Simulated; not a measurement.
Computed results, one entry a study.

Vibrations at H_i in KAsF6 (R-3). The cell holds 65 atoms: 8 K, 8 As, 48 F and 1 H. Cell: a = 9.871 Å, b = 9.871 Å, c = 9.871 Å, α = 98.2°, β = 98.2°, γ = 98.2°. It derives from KAsF6 (space group R-3). Nearest the centre at fractional (0.318, 0.282, 0.562): F14 at 0.47 Å, H65 at 0.82 Å, F4 at 1.94 Å, As58 at 2.41 Å, K9 at 2.52 Å, F16 at 2.79 Å, F23 at 2.81 Å, F37 at 2.83 Å. The cell carries charge +1. The calculation used plane-wave PAW DFT, PBEsol; finite-displacement force constants among the atoms nearest to a defect, the others at rest, with cutoff 420 eV, 1×1×1 k-mesh, smearing width 0.01 eV, host energy dense -1391.82 eV/atom, host miss at planned k 0.000508695 eV/atom, planned k 1x1x1 Gamma-centred, sites displaced 5, cell from the host's, relaxed in a run of its own. The atoms displaced is 5 and the highest modes are 1623, 1220, 897, 651 cm⁻¹. The highest mode lies on are H65, share 0.97. It took 1 run, 3.2 min in all on 4 threads of Arm Neoverse V2, shared host (the runs of this entry). The highest mode among the displaced atoms lies at 1623 cm⁻¹, with a share of 0.97 on H65. More than 3 % above the host's highest zone-centre mode (708 cm⁻¹, from a linear-response run of the host's unit cell, which may be at another functional or a lower cutoff, so it is good to some per cent) lie 1623 cm⁻¹ (H65), 1220 cm⁻¹ (H65), 897 cm⁻¹ (H65). A mode above the host's spectrum can't spread into the crystal, and holding atoms can only lower the highest mode, so that one is local unless the host has higher modes off the zone centre. The cell carries charge +1 in a uniform background. One k-point samples the zone, so gaps and level spacings can miss the band edges. Limits: harmonic modes at zero temperature, the far atoms held, one cell of 65 atoms sampled at the zone centre, and PBEsol's own bond lengths, which move frequencies by a few per cent.

KAsF6 (R-3):H_i (−1), local modes and isotope shifts. The cell holds 65 atoms: 8 K, 8 As, 48 F and 1 H. Cell: a = 9.871 Å, b = 9.871 Å, c = 9.871 Å, α = 98.2°, β = 98.2°, γ = 98.2°. It derives from KAsF6 (space group R-3). Nearest the centre at fractional (0.318, 0.282, 0.562): F14 at 0.44 Å, H65 at 1.37 Å, K9 at 2.47 Å, F16 at 2.50 Å, F11 at 2.76 Å, As58 at 2.79 Å, F4 at 2.82 Å, F7 at 2.84 Å. The cell carries charge −1. The calculation used plane-wave PAW DFT, PBEsol; finite-displacement force constants among the atoms nearest to a defect, the others at rest, with cutoff 420 eV, 1×1×1 k-mesh, smearing width 0.01 eV, host energy dense -1391.82 eV/atom, host miss at planned k 0.000508695 eV/atom, planned k 1x1x1 Gamma-centred, sites displaced 8, cell from the host's, relaxed in a run of its own. The atoms displaced is 8, the highest modes are 3245, 963, 615, 583 cm⁻¹ and the highest mode lies on are H65, share 0.95. It took 1 run, 4.9 min in all on 4 threads of Arm Neoverse V2, shared host (the runs of this entry). The highest mode among the displaced atoms lies at 3245 cm⁻¹, with a share of 0.95 on H65. More than 3 % above the host's highest zone-centre mode (708 cm⁻¹, from a linear-response run of the host's unit cell, which may be at another functional or a lower cutoff, so it is good to some per cent) lie 3245 cm⁻¹ (H65), 963 cm⁻¹ (H65). A mode above the host's spectrum can't spread into the crystal, and holding atoms can only lower the highest mode, so that one is local unless the host has higher modes off the zone centre. The cell carries charge −1 in a uniform background. One k-point samples the zone, so gaps and level spacings can miss the band edges. Limits: harmonic modes at zero temperature, the far atoms held, one cell of 65 atoms sampled at the zone centre, and PBEsol's own bond lengths, which move frequencies by a few per cent.

[Hosts, paths, dates, database ids (printed as entryN), source tags and the programs' standing remarks are cut or masked in the printed files.]
